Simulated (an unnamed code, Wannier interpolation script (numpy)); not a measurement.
# CaHg: Hall response under strain

How sensitive is the Hall response of CaHg to the lattice?

Method: PBE, plane waves, spinors with spin–orbit coupling; Wannier interpolation on the unnamed code's states.

**1. The starting structure**

It takes space group Pm-3m (No. 221, cubic). The conventional cell has a = 3.755 Å, b = 3.755 Å, c = 3.755 Å, α = 90.00°, β = 90.00°, γ = 90.00°. Nearest to Ca lie 8 Hg at 3.25 Å. Nearest to Hg lie 8 Ca at 3.25 Å. Farther neighbours are not listed.

The cell is taken from the Materials Project. The cell comes from a database of computed structures and need not be a phase that has been made.

**2. SCF on spinors, the unnamed code**

Without spin–orbit coupling the spin Hall conductivity of a non-magnetic crystal vanishes, so the run uses two-component states. It also sets the energy scale for the windows of the Wannier step. A path through the zone is solved too, as a test for the model.

The input, input.yaml:

```yaml
crystal:
  lattice:
    - [3.75465468, 0.0, 0.0]
    - [0.0, 3.75465468, 0.0]
    - [0.0, 0.0, 3.75465468]
  atoms:
    - { symbol: Ca, position: [0.0, 0.0, 0.0] }
    - { symbol: Hg, position: [0.5, 0.5, 0.5] }
kpoints:
  mp_grid: { grid: [6, 6, 6] }
  band_path:
    path:
      - [0.0, 0.0, 0.0]
      - [0.0, 0.5, 0.0]
      - [0.5, 0.5, 0.0]
      - [0.0, 0.0, 0.0]
      - [0.5, 0.5, 0.5]
      - [0.0, 0.5, 0.0]
    npoints: 15
scf:
  occupations: { method: fermi_dirac, width: 0.05 }
  n_extra_bands: 24
  max_iter: 120
hamiltonian:
  xc: pbe
magnetization:
  noncollinear: true
  spin_orbit: true
output:
  write_bands: true
  eigenvalues: true
checkpoint:
  write: ck
```

On the command line:

```bash
$ dft run input.yaml --threads 4 --pin off --max-ram 9216MiB --backend cpu --events-out ev --progress --plain --runs-dir out
```

Numbers of over 12 decimals in the logs are rounded to 6 here.

Output:

```text
scf.n_extra_bands = 24 over 30 filled bands (N_el = 30.0): the run solves 54 bands
Engine: dft, x86_64-unknown-linux-gnu
Pseudopotentials: kind: paw_fr
Pseudopotential: Ca, paw_fr, valence charge 10, recommended cutoff 420 eV (normal), Ca.paw#standard-fr
Pseudopotential: Hg, paw_fr, valence charge 20, recommended cutoff 420 eV (normal), Hg.paw#standard-fr
Functional definition: PBE
[...]
k-point 0: bands = [... 26 lower, 4.8507, 4.8507, 12.8297, 12.8297, 12.8297, 12.8297, 14.5501, 14.5501, ... 20 higher]
  k-point 1: bands = [... 26 lower, 4.8299, 4.8299, 12.0139, 12.0139, 12.8100, 12.8100, 14.0189, 14.0189, ... 20 higher]
  k-point 2: bands = [... 26 lower, 5.2633, 5.2633, 9.7946, 9.7946, 12.7682, 12.7682, 13.3953, 13.3953, ... 20 higher]
  k-point 19: bands = [... 26 lower, 9.3341, 9.3341, 9.8279, 9.8279, 10.5761, 10.5761, 10.5761, 10.5761, ... 20 higher]
[key lines of the parts left out:]
SCF converged after 9 iterations
Magnetization: |M| = 0.0000 μB,  M = (+0.0000, +0.0000, +0.0000) μB
Free energy (F): -15672.196462 eV
Fermi energy:    11.092236 eV
```

Run time: 5.2 s. Hardware: 4 threads of Intel Xeon 6975P-C (Granite Rapids), shared host; peak memory 0.61 GiB; 17 s of CPU time.

This step gave:

* Fermi energy: 11.09 eV

The run, held to time reversal, converged; its Fermi energy lies at 11.09 eV on this program's zero.

**3. The Wannier set**

Hall sums need up to millions of k-points, far too many to solve directly. Wannier functions carry the Hamiltonian from a coarse mesh to any point. States in the frozen window are kept exactly on the mesh, and the wide outer window gives the s and p orbitals states to project on.

Trial orbitals: Ca 4s, Ca 4p, Ca 3d, Hg 6s, Hg 6p and Hg 5d (36 spinor functions). The windows are counted from the Fermi energy of the run before: outer to 28.0 eV above it, frozen to 3.0 eV.

input.yaml, the sections that differ from step 2:

```yaml
kpoints:
  mp_grid: { grid: [6, 6, 6] }
checkpoint:
  read: ck
output:
  wannier:
    kmesh: [4, 4, 4]
    projections:
      - { species: Ca, l: s, shell: 4 }
      - { species: Ca, l: p, shell: 4 }
      - { species: Ca, l: d, shell: 3 }
      - { species: Hg, l: s, shell: 6 }
      - { species: Hg, l: p, shell: 6 }
      - { species: Hg, l: d, shell: 5 }
    seedname: w
    disentanglement: { window: [2.65, 39.11], frozen_window: [2.65, 14.09] }
# crystal, scf, hamiltonian, magnetization: as in step 2
```

Output:

```text
Ca: the file doesn't list 3d, so it is added from the neutral free atom; the dataset's partial waves leave at most 8.5e-3 of an orbital's norm unspanned inside its sphere
Ca: the file doesn't list 4p, so it is added from the neutral free atom; the dataset's partial waves leave at most 1.1e-3 of an orbital's norm unspanned inside its sphere
[...]
k-point 0: bands = [... 26 lower, 4.8505, 4.8505, 12.8298, 12.8298, 12.8298, 12.8298, 14.5500, 14.5500, ... 20 higher]
  k-point 1: bands = [... 26 lower, 4.8297, 4.8297, 12.0139, 12.0139, 12.8101, 12.8101, 14.0189, 14.0189, ... 20 higher]
  k-point 2: bands = [... 26 lower, 5.2632, 5.2632, 9.7946, 9.7946, 12.7683, 12.7683, 13.3954, 13.3954, ... 20 higher]
  k-point 19: bands = [... 26 lower, 9.3340, 9.3340, 9.8279, 9.8279, 10.5762, 10.5762, 10.5762, 10.5762, ... 20 higher]
[key lines of the parts left out:]
SCF converged after 3 iterations
Magnetization: |M| = 0.0000 μB,  M = (+0.0000, +0.0000, +0.0000) μB
Free energy (F): -15672.196462 eV
Fermi energy:    11.092241 eV
```

Wall time 8.8 s (4 threads); peak memory 0.83 GiB.

The run warns that some states missed the solver's threshold; the test on the path below shows whether that reached the model.

The run wrote the overlaps, projections and energies for the next step.

**4. Sums over the zone**

The spin Berry curvature peaks sharply where spin–orbit coupling splits states near the Fermi energy, so the sum is repeated on finer meshes, and a temperature smooths the occupation step.

A script picks the subspace from the projections, lowers the spread by a short descent, and takes spin and orbital operators from the orthonormalised projections. Pairs of states closer than 0.02 eV are damped in the spin and orbital sums (the key broadening serves the optics alone). Meshes are rounded to multiples of the Wannier mesh, and the results are averaged over the point group, which imposes its zeros and equalities. The tops of the windows are set anew from the energies on the Wannier mesh. 

The input, berry.in:

```
seed = w
model = projections
fermi_energy = 11.09224
temperature = 300
threads = 4
electrons = 14
meshes = 28 28 28  56 56 56  84 84 84
reduce_mesh = true
outer_window = 2.65 38.80
frozen_window = 2.65 14.09
subspace_iterations = 15
spread_steps = 150
start = atomic
broadening = 0.05
bands_file = bands.tsv
path = 0 0 0  0 0.5 0  0.5 0.5 0  0 0 0  0.5 0.5 0.5  0 0.5 0
check_window = 1.5
```

On the command line:

```bash
$ python berry.py berry.in
```

Output:

```text
Wannier interpolation of Berry-phase quantities

 bands 88, functions 36, k-points 64 (4 4 4), neighbours 6
 states in the outer window: 62 to 68; frozen: 16 to 20
 subspace: Omega_I = 35.7630 A^2 after 15 iterations; least singular value of the projections 1.05e-01; spread descent 40 steps; share on the trial orbitals 0.9880
 total spread 58.7553 A^2
   n      centre (A)                     spread (A^2)
   1    0.0000    0.0000    0.0000     2.1548
   2    0.0000    0.0000    0.0000     2.1548
   3    0.0000    0.0000    0.0000     2.8003
   4    0.0000    0.0000    0.0000     2.8003
   5    0.0000    0.0000    0.0000     2.8001
   6    0.0000    0.0000    0.0000     2.8001
[...]
sums are averaged over 96 operations of the point group (48 with time reversal)
 Fermi level of the model for 14 electrons at 300 K: 11.0194 eV (-73 meV from the typed one)

 bands on the path within 1.5 eV of the Fermi level: miss against the run's own, r.m.s. 23.9 meV, largest 54 meV (384 levels)
 model ready after 7 s

 anomalous Hall conductivity at the Fermi level (S/cm)
   mesh            T = 0: yz          zx          xy    |  T: yz          zx          xy       seconds   points summed
   28   28   28          0.0         0.0         0.0  |         0.0         0.0         0.0      12.0     21952
   56   56   56          0.0         0.0         0.0  |         0.0         0.0         0.0       4.4      7680
   84   84   84          0.0         0.0         0.0  |         0.0         0.0         0.0       9.9     18304
 mesh 28 28 28: spin Hall z:xy x:yz y:zx      27.6      27.6      27.6; orbital     679.9     679.9     679.9; Nernst   0.000   0.000   0.000
 mesh 56 56 56: spin Hall z:xy x:yz y:zx      27.4      27.4      27.4; orbital     678.8     678.8     678.8; Nernst   0.000   0.000   0.000
 mesh 84 84 84: spin Hall z:xy x:yz y:zx      27.7      27.7      27.7; orbital     679.7     679.7     679.7; Nernst   0.000   0.000   0.000
 largest part removed by the averaging on the shifted mesh 28 28 28 (noise of model and mesh): ahc 0, shc 3, ohc 4

 at the Fermi level, T = 300 K: states below 14.000, density of states 1.261 /eV a cell
[...]
plasma energies xx yy zz (eV):    5.475    5.475    5.475
[...]
spin Hall conductivity ((hbar/e) S/cm); rows current, columns field
   x         0.0        0.0        0.0
             0.0        0.0       27.7
             0.0      -27.7        0.0
   y         0.0        0.0      -27.7
             0.0        0.0        0.0
            27.7        0.0        0.0
   z         0.0       27.7        0.0
           -27.7        0.0        0.0
             0.0        0.0        0.0
 orbital (atom-centred) Hall conductivity ((hbar/e) S/cm); rows current, columns field
   x         0.0        0.0        0.0
             0.0        0.0      679.7
             0.0     -679.7        0.0
   y         0.0        0.0     -679.7
             0.0        0.0        0.0
           679.7        0.0        0.0
   z         0.0      679.7        0.0
          -679.7        0.0        0.0
             0.0        0.0        0.0
[...]
done after 33 s
```

Wall time 33 s (4 threads); peak memory 0.33 GiB.

Counting electrons on the dense mesh moves the Fermi energy by -73 meV from the typed one; the mesh and smearing of the self-consistent run and the miss of the model all enter. All sums of the script use the moved value.

The model follows the run's bands within 1.5 eV of the Fermi energy to 24 meV r.m.s. and 54 meV at worst, inside the 50 and 400 meV that were set as limits.

On the meshes from coarse to fine the spin Hall component z:xy at 300 K reads 28, 27 and 28 (hbar/e) S/cm. The value is small.

T = 300 K, mesh [84, 84, 84]. Table of spin Hall conductivity, z:xy = x:yz = y:zx by shift of the Fermi energy, zero at the neutral filling:

| shift of the Fermi energy (eV) | spin Hall conductivity, z:xy = x:yz = y:zx ((hbar/e) S/cm) |
| --- | --- |
| -1.50 | 4.8 |
| -1.35 | 5 |
| -1.20 | 5.1 |
| -1.05 | 20.9 |
| -0.95 | 52 |
| -0.80 | 78.1 |
| -0.65 | 20.6 |
| -0.50 | 11.8 |
| -0.35 | -71.4 |
| -0.20 | -84.7 |
| -0.05 | 7.3 |
| 0.00 | 27.7 |
| 0.05 | 44 |
| 0.20 | 77.8 |
| 0.35 | 97.4 |
| 0.50 | 107 |
| 0.65 | 108 |
| 0.80 | 99 |
| 0.95 | 77.5 |
| 1.05 | 54.9 |
| 1.20 | 8.9 |
| 1.35 | -46.1 |
| 1.50 | -71.7 |

**5. Self-consistent run, the unnamed code**

The cell is changed (volume strain +0.060, counted from the unstrained cell), and the chain is run anew.

The cell differs from the one that the last finished run ended in (a 3.755 → 3.828 Å, b 3.755 → 3.828 Å, c 3.755 → 3.828 Å).

input.yaml, the sections that differ from step 3:

```yaml
crystal:
  lattice:
    - [3.82829406, 0.0, 0.0]
    - [0.0, 3.82829406, 0.0]
    - [0.0, 0.0, 3.82829406]
  atoms:
    - { symbol: Ca, position: [0.0, 0.0, 0.0] }
    - { symbol: Hg, position: [0.5, 0.5, 0.5] }
kpoints:
  mp_grid: { grid: [6, 6, 6] }
  band_path:
    path:
      - [0.0, 0.0, 0.0]
      - [0.0, 0.5, 0.0]
      - [0.5, 0.5, 0.0]
      - [0.0, 0.0, 0.0]
      - [0.5, 0.5, 0.5]
      - [0.0, 0.5, 0.0]
    npoints: 15
output:
  write_bands: true
  eigenvalues: true
checkpoint:
  write: ck
# scf, hamiltonian, magnetization: as in step 3
```

On the command line:

```bash
$ dft run input.yaml --threads 4 --pin off --max-ram 9216MiB --backend cpu --events-out ev --progress --plain --runs-dir out
```

Output:

```text
[...]
Crystal: 2 atoms, lattice volume = 56.107 Å³
Basis set: ecut = 420 eV, 1045 PW (Γ)
Bands: 54, of which v1, the nominal top of the filled ones, is band 30 counted from 1 (29 counted from 0)
Symmetry: 48 space group operations + 48 with time reversal
[...]
k-points: 20 of 216
Projection manifold: j_resolved (fully-relativistic pseudo-atomic orbitals)
[...]
k-point 0: bands = [... 26 lower, 4.1611, 4.1611, 12.0041, 12.0041, 12.0041, 12.0041, 13.6179, 13.6179, ... 20 higher]
  k-point 1: bands = [... 26 lower, 4.1420, 4.1420, 11.1829, 11.1829, 11.9961, 11.9961, 13.1321, 13.1321, ... 20 higher]
  k-point 2: bands = [... 26 lower, 4.6210, 4.6210, 9.0298, 9.0298, 11.9789, 11.9789, 12.5593, 12.5593, ... 20 higher]
  k-point 19: bands = [... 26 lower, 8.4297, 8.4297, 9.1930, 9.1930, 9.9005, 9.9005, 9.9005, 9.9005, ... 20 higher]
[key lines of the parts left out:]
SCF converged after 9 iterations
Magnetization: |M| = 0.0000 μB,  M = (+0.0000, +0.0000, +0.0000) μB
Free energy (F): -15672.193248 eV
Fermi energy:    10.329495 eV
```

Wall time 4.3 s (4 threads); peak memory 0.62 GiB.

This step gave:

```yaml
fermi_energy: 10.33 eV
```

The run, held to time reversal, converged; its Fermi energy lies at 10.33 eV on this program's zero.

**6. Wannier functions**

The Wannier step is made anew for this run.

Trial orbitals: Ca 4s, Ca 4p, Ca 3d, Hg 6s, Hg 6p and Hg 5d (36 spinor functions). The windows are counted from the Fermi energy of the run before: outer to 26.9 eV above it, frozen to 3.0 eV.

input.yaml, the sections that differ from step 5:

```yaml
kpoints:
  mp_grid: { grid: [6, 6, 6] }
checkpoint:
  read: ck
output:
  wannier:
    kmesh: [4, 4, 4]
    projections:
      - { species: Ca, l: s, shell: 4 }
      - { species: Ca, l: p, shell: 4 }
      - { species: Ca, l: d, shell: 3 }
      - { species: Hg, l: s, shell: 6 }
      - { species: Hg, l: p, shell: 6 }
      - { species: Hg, l: d, shell: 5 }
    seedname: w
    disentanglement: { window: [2.0, 37.28], frozen_window: [2.0, 13.33] }
# crystal, scf, hamiltonian, magnetization: as in step 5
```

Output:

```text
[...]
Crystal: 2 atoms, lattice volume = 56.107 Å³
Basis set: ecut = 420 eV, 1045 PW (Γ)
Bands: 54, of which v1, the nominal top of the filled ones, is band 30 counted from 1 (29 counted from 0)
Symmetry: 48 space group operations + 48 with time reversal
[...]
k-points: 20 of 216
Projection manifold: j_resolved (fully-relativistic pseudo-atomic orbitals)
[...]
k-point 0: bands = [... 26 lower, 4.1610, 4.1610, 12.0042, 12.0042, 12.0042, 12.0042, 13.6179, 13.6179, ... 20 higher]
  k-point 1: bands = [... 26 lower, 4.1419, 4.1419, 11.1829, 11.1829, 11.9962, 11.9962, 13.1321, 13.1321, ... 20 higher]
  k-point 2: bands = [... 26 lower, 4.6209, 4.6209, 9.0298, 9.0298, 11.9790, 11.9790, 12.5594, 12.5594, ... 20 higher]
  k-point 19: bands = [... 26 lower, 8.4297, 8.4297, 9.1930, 9.1930, 9.9005, 9.9005, 9.9005, 9.9005, ... 20 higher]
[key lines of the parts left out:]
SCF converged after 3 iterations
Magnetization: |M| = 0.0000 μB,  M = (+0.0000, +0.0000, +0.0000) μB
Free energy (F): -15672.193248 eV
Fermi energy:    10.329497 eV
```

Run time: 9 s. Hardware: 4 threads; peak memory 0.84 GiB; 29 s of CPU time.

The run warns that some states missed the solver's threshold; the test on the path below shows whether that reached the model.

The run wrote the overlaps, projections and energies for the next step.

**7. Berry-phase sums**

The script again builds its own model from the overlaps and sums it.

The input, berry.in:

```
seed = w
model = projections
fermi_energy = 10.32949
temperature = 300
threads = 4
electrons = 14
meshes = 24 24 24  56 56 56  84 84 84
reduce_mesh = true
outer_window = 2.0 36.74
frozen_window = 2.0 13.33
subspace_iterations = 15
spread_steps = 150
start = atomic
l_leaves_out = 2 5  # p shells of the metals
broadening = 0.1
bands_file = bands.tsv
path = 0 0 0  0 0.5 0  0.5 0.5 0  0 0 0  0.5 0.5 0.5  0 0.5 0
check_window = 1.5
```

On the command line:

```bash
$ python berry.py berry.in
```

Output:

```text
Wannier interpolation of Berry-phase quantities

 bands 88, functions 36, k-points 64 (4 4 4), neighbours 6
 states in the outer window: 62 to 68; frozen: 16 to 22
 subspace: Omega_I = 36.5022 A^2 after 15 iterations; least singular value of the projections 1.15e-01; spread descent 43 steps; share on the trial orbitals 0.9885
 total spread 60.1868 A^2
   n      centre (A)                     spread (A^2)
   1    0.0001    0.0002    0.0000     2.2149
   2    0.0001    0.0000    0.0000     2.2149
   3    0.0000    0.0000    0.0000     2.8715
   4    0.0000    0.0000   -0.0001     2.8715
   5   -0.0001    0.0000    0.0000     2.8715
   6   -0.0001    0.0000    0.0000     2.8715
[...]
sums are averaged over 96 operations of the point group (48 with time reversal)
 Fermi level of the model for 14 electrons at 300 K: 10.2512 eV (-78 meV from the typed one)

 bands on the path within 1.5 eV of the Fermi level: miss against the run's own, r.m.s. 22.6 meV, largest 58 meV (416 levels)
 model ready after 7 s

 anomalous Hall conductivity at the Fermi level (S/cm)
   mesh            T = 0: yz          zx          xy    |  T: yz          zx          xy       seconds   points summed
   24   24   24          0.0         0.0         0.0  |         0.0         0.0         0.0       7.7     13824
   56   56   56          0.0         0.0         0.0  |         0.0         0.0         0.0       4.4      7680
   84   84   84          0.0         0.0         0.0  |         0.0         0.0         0.0      10.2     18304
 mesh 24 24 24: spin Hall z:xy x:yz y:zx      40.5      40.5      40.5; orbital     597.1     597.1     597.1; Nernst   0.000   0.000   0.000
 mesh 56 56 56: spin Hall z:xy x:yz y:zx      41.0      41.0      41.0; orbital     598.7     598.7     598.7; Nernst   0.000   0.000   0.000
 mesh 84 84 84: spin Hall z:xy x:yz y:zx      40.8      40.8      40.8; orbital     598.5     598.5     598.5; Nernst   0.000   0.000   0.000
 largest part removed by the averaging on the shifted mesh 24 24 24 (noise of model and mesh): ahc 0, shc 3, ohc 3

 at the Fermi level, T = 300 K: states below 14.000, density of states 1.327 /eV a cell
[...]
plasma energies xx yy zz (eV):    5.280    5.280    5.280
[...]
spin Hall conductivity ((hbar/e) S/cm); rows current, columns field
   x         0.0        0.0        0.0
             0.0        0.0       40.8
             0.0      -40.8        0.0
   y         0.0        0.0      -40.8
             0.0        0.0        0.0
            40.8        0.0        0.0
   z         0.0       40.8        0.0
           -40.8        0.0        0.0
             0.0        0.0        0.0
 orbital (atom-centred) Hall conductivity ((hbar/e) S/cm); rows current, columns field
   x         0.0        0.0        0.0
             0.0        0.0      598.5
             0.0     -598.5        0.0
   y         0.0        0.0     -598.5
             0.0        0.0        0.0
           598.5        0.0        0.0
   z         0.0      598.5        0.0
          -598.5        0.0        0.0
             0.0        0.0        0.0
[...]
done after 29 s
```

It took 30 s on 4 threads; peak memory 0.32 GiB; 1.7 min of CPU time.

Counting electrons on the dense mesh moves the Fermi energy by -78 meV from the typed one; the mesh and smearing of the self-consistent run and the miss of the model all enter. All sums of the script use the moved value.

The model follows the run's bands within 1.5 eV of the Fermi energy to 23 meV r.m.s. and 58 meV at worst, inside the 50 and 400 meV that were set as limits.

On the meshes from coarse to fine the spin Hall component z:xy at 300 K reads 40, 41 and 41 (hbar/e) S/cm. The last step changes it by under 1 %, so at the Fermi energy the sum has settled for this model.

(Part 1 of 2 ends here.)

[Logs and program files are shortened in this print: banners, set-up blocks, solver, clock and traceback lines can be left out without a mark of their own.]

[Logs are printed without paths, hosts, clocks, repeated set-up lines and the standing remarks that a program may print on its own settings, such as how far it seeks lower states.]

[Hosts, paths, dates, database ids (printed as entryN), source tags and the programs' standing remarks are cut or masked in the printed files.]

[Where a cell is said to come from a database of computed structures, the database is the Materials Project.]

[Lattice constants of own cells that a recipe calls measured were typed without a cited source.]
